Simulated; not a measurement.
# HfFe6Ge6: which magnetic order is lowest, part 2 of 2

A self-consistent run ends on one state, which hangs on the start. Several orders of HfFe6Ge6 are therefore started and their energies compared.

Plane-wave spin-polarised DFT; first run at PBEsol; each input names its own settings.

So far. Step 2 (Order 1, typed as ferro ++++++): The run ends ferromagnetic, with moments up to 1.51 μB.

### 4. Start 3: antiferro ++−+−−

Level of this step: PBEsol; plane-wave spin-polarised DFT, collinear, default PAW files, self-consistent single point.

File input.yaml:

```yaml
crystal:
  lattice:
    - [5.025, 0.0, 0.0]
    - [-2.5125, 4.351777654, 0.0]
    - [0.0, 0.0, 8.0149]
  atoms:
    - { symbol: Hf, position: [0.0, 0.0, 0.0] }
    - { symbol: Fe, position: [0.5, 0.0, 0.248], spin: 2.8 }
    - { symbol: Fe, position: [0.5, 0.5, 0.248], spin: 2.8 }
    - { symbol: Fe, position: [0.0, 0.5, 0.248], spin: -2.8 }
    - { symbol: Fe, position: [0.0, 0.5, 0.752], spin: 2.8 }
    - { symbol: Fe, position: [0.5, 0.5, 0.752], spin: -2.8 }
    - { symbol: Fe, position: [0.5, 0.0, 0.752], spin: -2.8 }
    - { symbol: Ge, position: [0.3333333333, 0.6666666667, 0.5] }
    - { symbol: Ge, position: [0.6666666667, 0.3333333333, 0.5] }
    - { symbol: Ge, position: [0.3333333333, 0.6666666667, 0.0] }
    - { symbol: Ge, position: [0.6666666667, 0.3333333333, 0.0] }
    - { symbol: Ge, position: [0.0, 0.0, 0.341] }
    - { symbol: Ge, position: [0.0, 0.0, 0.659] }
magnetization:
  spin_polarized: true
kpoints:
  mp_grid: { grid: [10, 10, 6] }
hamiltonian:
  xc: pbesol
scf:
  occupations: { method: fermi_dirac, width: 0.1 }
  lower_state_search: "off"
checkpoint:
  write: ground.run
  compress: false
  write_wavefunctions: false
  write_every: 100000
```

Command:

```bash
> dft run input.yaml --threads 8 --pin off --max-ram 16384MiB --backend cpu --events-out ev --progress --plain --runs-dir out
```

Numbers of over 12 decimals in the logs are rounded to 6 here.

What it wrote:

```text
Engine: dft, aarch64-unknown-linux-gnu
Pseudopotentials: kind: paw
Pseudopotential: Hf, paw, valence charge 26, recommended cutoff 420 eV (normal), Hf.paw
Pseudopotential: Fe, paw, valence charge 16, recommended cutoff 420 eV (normal), Fe.paw
Pseudopotential: Ge, paw, valence charge 14, recommended cutoff 420 eV (normal), Ge.paw
Functional definition: PBEsol
  exchange = pbesol_x
  correlation = pbesol_c
Crystal: 13 atoms, lattice volume = 175.267 Å³
Basis set: ecut = 420 eV, 3441 PW (Γ)
[...]
SCF iter  43: F=—  HF=-67815.826749 eV  |F-HF|=—  |Δ(HF+E_count)|=   8.32e-2  Δρ=8.27e-3 (↑7.67e-3 ↓8.27e-3)  dr2=2.93e-1  dr2_m=4.97e-2  M=-0.068 μB ∫|m|=10.255 μB  β_m=0.32  ethr=6.08e-7  ⟨swp⟩=3.1  Hψ=75840  notcnv=0  defer=3221
SCF iter  44: F=—  HF=-67815.732913 eV  |F-HF|=—  |Δ(HF+E_count)|=   9.38e-2  Δρ=1.28e-2 (↑1.17e-2 ↓1.28e-2)  dr2=4.64e-1  dr2_m=1.57e-1  M=-0.087 μB ∫|m|=10.486 μB  β_m=0.10  ethr=6.08e-7  ⟨swp⟩=3.0  Hψ=68755  notcnv=0  defer=3222
Error: SIGTERM received: cancelled by the caller after 44 completed SCF iterations
```

Elapsed: 6.5 min, on 8 threads of Arm Neoverse V1, shared host; peak memory 4.2 GiB.

Residual by cycle:

cycle, log10 residual and a bar from the least value:
```
        1        1.7 ##############################
        5       -0.1 ##################
        9       -2.4 ###
       13       -0.2 ##################
       17       -1.5 #########
       21       -2.9 
       24       -0.6 ###############
       28       -0.9 #############
       32       -0.6 ###############
       36       -1.0 #############
       40       -0.2 ##################
       44       -0.3 #################
```

The run was cut off at its time limit.

After 44 cycles the residual stands at 0.46.

The program's message: “Error: SIGTERM received: cancelled by the caller after 44 completed SCF iterations”

### 5. Order 4, typed as antiferro +++−−−

The density is converged from the given moments; the state reached depends on that start.

input.yaml: that of step 4 with these lines changed.

```diff
@@ -9,4 +9,4 @@
     - { symbol: Fe, position: [0.5, 0.5, 0.248], spin: 2.8 }
-    - { symbol: Fe, position: [0.0, 0.5, 0.248], spin: -2.8 }
-    - { symbol: Fe, position: [0.0, 0.5, 0.752], spin: 2.8 }
+    - { symbol: Fe, position: [0.0, 0.5, 0.248], spin: 2.8 }
+    - { symbol: Fe, position: [0.0, 0.5, 0.752], spin: -2.8 }
     - { symbol: Fe, position: [0.5, 0.5, 0.752], spin: -2.8 }
```

What it wrote:

```text
[...]
Crystal: 13 atoms, lattice volume = 175.267 Å³
Basis set: ecut = 420 eV, 3441 PW (Γ)
Bands: 134, of which v1, the nominal top of the filled ones, is band 103 counted from 1 (102 counted from 0)
Symmetry: 12 space group operations
[...]
k-points: 56 of 600 (time reversal used)
[...]
Starting moments: Σ|m| = 16.8 μB on 6 of 13 sites
[...]
Free energy (F): -67816.440614 eV
[...]
Internal energy: -67816.077926 eV  (E = F + TS)
E sigma→0 (E₀):  -67816.259270 eV
Entropy (-TS):   -0.362688 eV (-27.899 meV/atom)
Fermi energy:    17.472487 eV
[...]
[key lines of the parts left out:]
SCF converged after 22 iterations
Magnetization: 0.0000 μB (103.0000 up, 103.0000 down)
```

Wall time 95 s (8 threads); peak memory 2.4 GiB; 12 min of CPU time.

The run ends antiferromagnetic, with moments up to 1.69 μB, 12.5 meV an atom below the first run in free energy.

### 6. Start 5: ferri ++++−−

input.yaml: that of step 5 with these lines changed.

```diff
@@ -10,3 +10,3 @@
     - { symbol: Fe, position: [0.0, 0.5, 0.248], spin: 2.8 }
-    - { symbol: Fe, position: [0.0, 0.5, 0.752], spin: -2.8 }
+    - { symbol: Fe, position: [0.0, 0.5, 0.752], spin: 2.8 }
     - { symbol: Fe, position: [0.5, 0.5, 0.752], spin: -2.8 }
```

What it wrote:

```text
Engine: dft, aarch64-unknown-linux-gnu
Pseudopotentials: kind: paw
Pseudopotential: Hf, paw, valence charge 26, recommended cutoff 420 eV (normal), Hf.paw
Pseudopotential: Fe, paw, valence charge 16, recommended cutoff 420 eV (normal), Fe.paw
Pseudopotential: Ge, paw, valence charge 14, recommended cutoff 420 eV (normal), Ge.paw
Functional definition: PBEsol
  exchange = pbesol_x
  correlation = pbesol_c
Crystal: 13 atoms, lattice volume = 175.267 Å³
Basis set: ecut = 420 eV, 3441 PW (Γ)
[...]
SCF iter  44: F=—  HF=-67816.130068 eV  |F-HF|=—  |Δ(HF+E_count)|=   1.93e-2  Δρ=5.22e-3 (↑5.22e-3 ↓2.71e-3)  dr2=5.79e-2  dr2_m=2.05e-2  M=2.685 μB ∫|m|=10.018 μB  β_m=0.11  ethr=1.03e-6  ⟨swp⟩=2.2  Hψ=58065  notcnv=0  defer=3155
SCF iter  45: F=—  HF=-67816.324341 eV  |F-HF|=—  |Δ(HF+E_count)|=   1.94e-1  Δρ=2.67e-2 (↑2.67e-2 ↓1.21e-2)  dr2=3.70e0  dr2_m=2.26e-1  M=1.030 μB ∫|m|=9.726 μB  β_m=0.19  ethr=1.03e-6  ⟨swp⟩=3.9  Hψ=75718  notcnv=0  defer=3157  recentre
Error: SIGTERM received: cancelled by the caller after 45 completed SCF iterations
```

It took 6.5 min on 8 threads; peak memory 4.2 GiB.

Residual by cycle:

cycle, log10 residual and a bar from the least value:
```
        1        1.7 ##############################
        5        0.1 ##################
        9       -1.7 ###
       13       -0.5 #############
       17       -2.1 
       21       -1.7 ###
       25       -0.5 #############
       29       -2.0 #
       33       -1.9 #
       37       -0.8 ##########
       41       -0.8 ##########
       45        0.6 #####################
```

The run was cut off at its time limit.

After 45 cycles the residual stands at 3.7.

The program's message: “Error: SIGTERM received: cancelled by the caller after 45 completed SCF iterations”

### 7. Energies of the orders

Lowest of the starts tried; no proof of the ground state. Ranking, by row:

```
     typed order        final state  order kept  energy over the lowest (meV an atom)  energy (meV a magnetic atom)  largest moment (μB)  net moment (μB a cell)  atoms
antiferro +++---  antiferromagnetic         yes                                     0                             0                1.687                       0     13
    ferro ++++++      ferromagnetic         yes                                 12.54                         27.18                1.508                   8.705     13
```

### 8. Results

| Property | Result |
| --- | --- |
| lowest state found | antiferromagnetic (typed antiferro +++−−−) |
| largest site moment in that state | 1.69 μB |
| net moment a cell in that state | 0 μB |
| next state | ferromagnetic, 27.2 meV a magnetic atom higher |

**Reading.** Of the runs that finished, the antiferromagnetic state from the start «antiferro +++−−−» lies lowest, with moments up to 1.69 μB, 27 meV a magnetic atom below the next, a ferromagnetic state. Not in the ranking, since the run did not finish: «antiferro ++−−+−», «antiferro ++−+−−» and «ferri ++++−−». These are free energies at a smearing of 0.1 eV; extrapolated to zero width the step to the next state is 32.0 meV a magnetic atom.

Caveats: Only free energies at a smearing of 0.1 eV are compared; with states at the Fermi level the differences shift at zero width. Only 2 distinct end states were reached, which is no proof of the ground state: further patterns and wavevectors are not in the ranking. The cell is a database entry; whether it is the phase that this substance takes at low temperature was not checked, so the results belong to this structure alone. The program's own search for lower states was off in the run that this rests on.

[Logs and program files are shortened in this print: banners, set-up blocks, solver, clock and traceback lines can be left out without a mark of their own.]

[Logs are printed without paths, hosts, clocks, repeated set-up lines and the standing remarks that a program may print on its own settings, such as how far it seeks lower states.]

[Hosts, paths, dates, database ids (printed as entryN), source tags and the programs' standing remarks are cut or masked in the printed files.]

[Where a cell is said to come from a database of computed structures, the database is the Materials Project.]
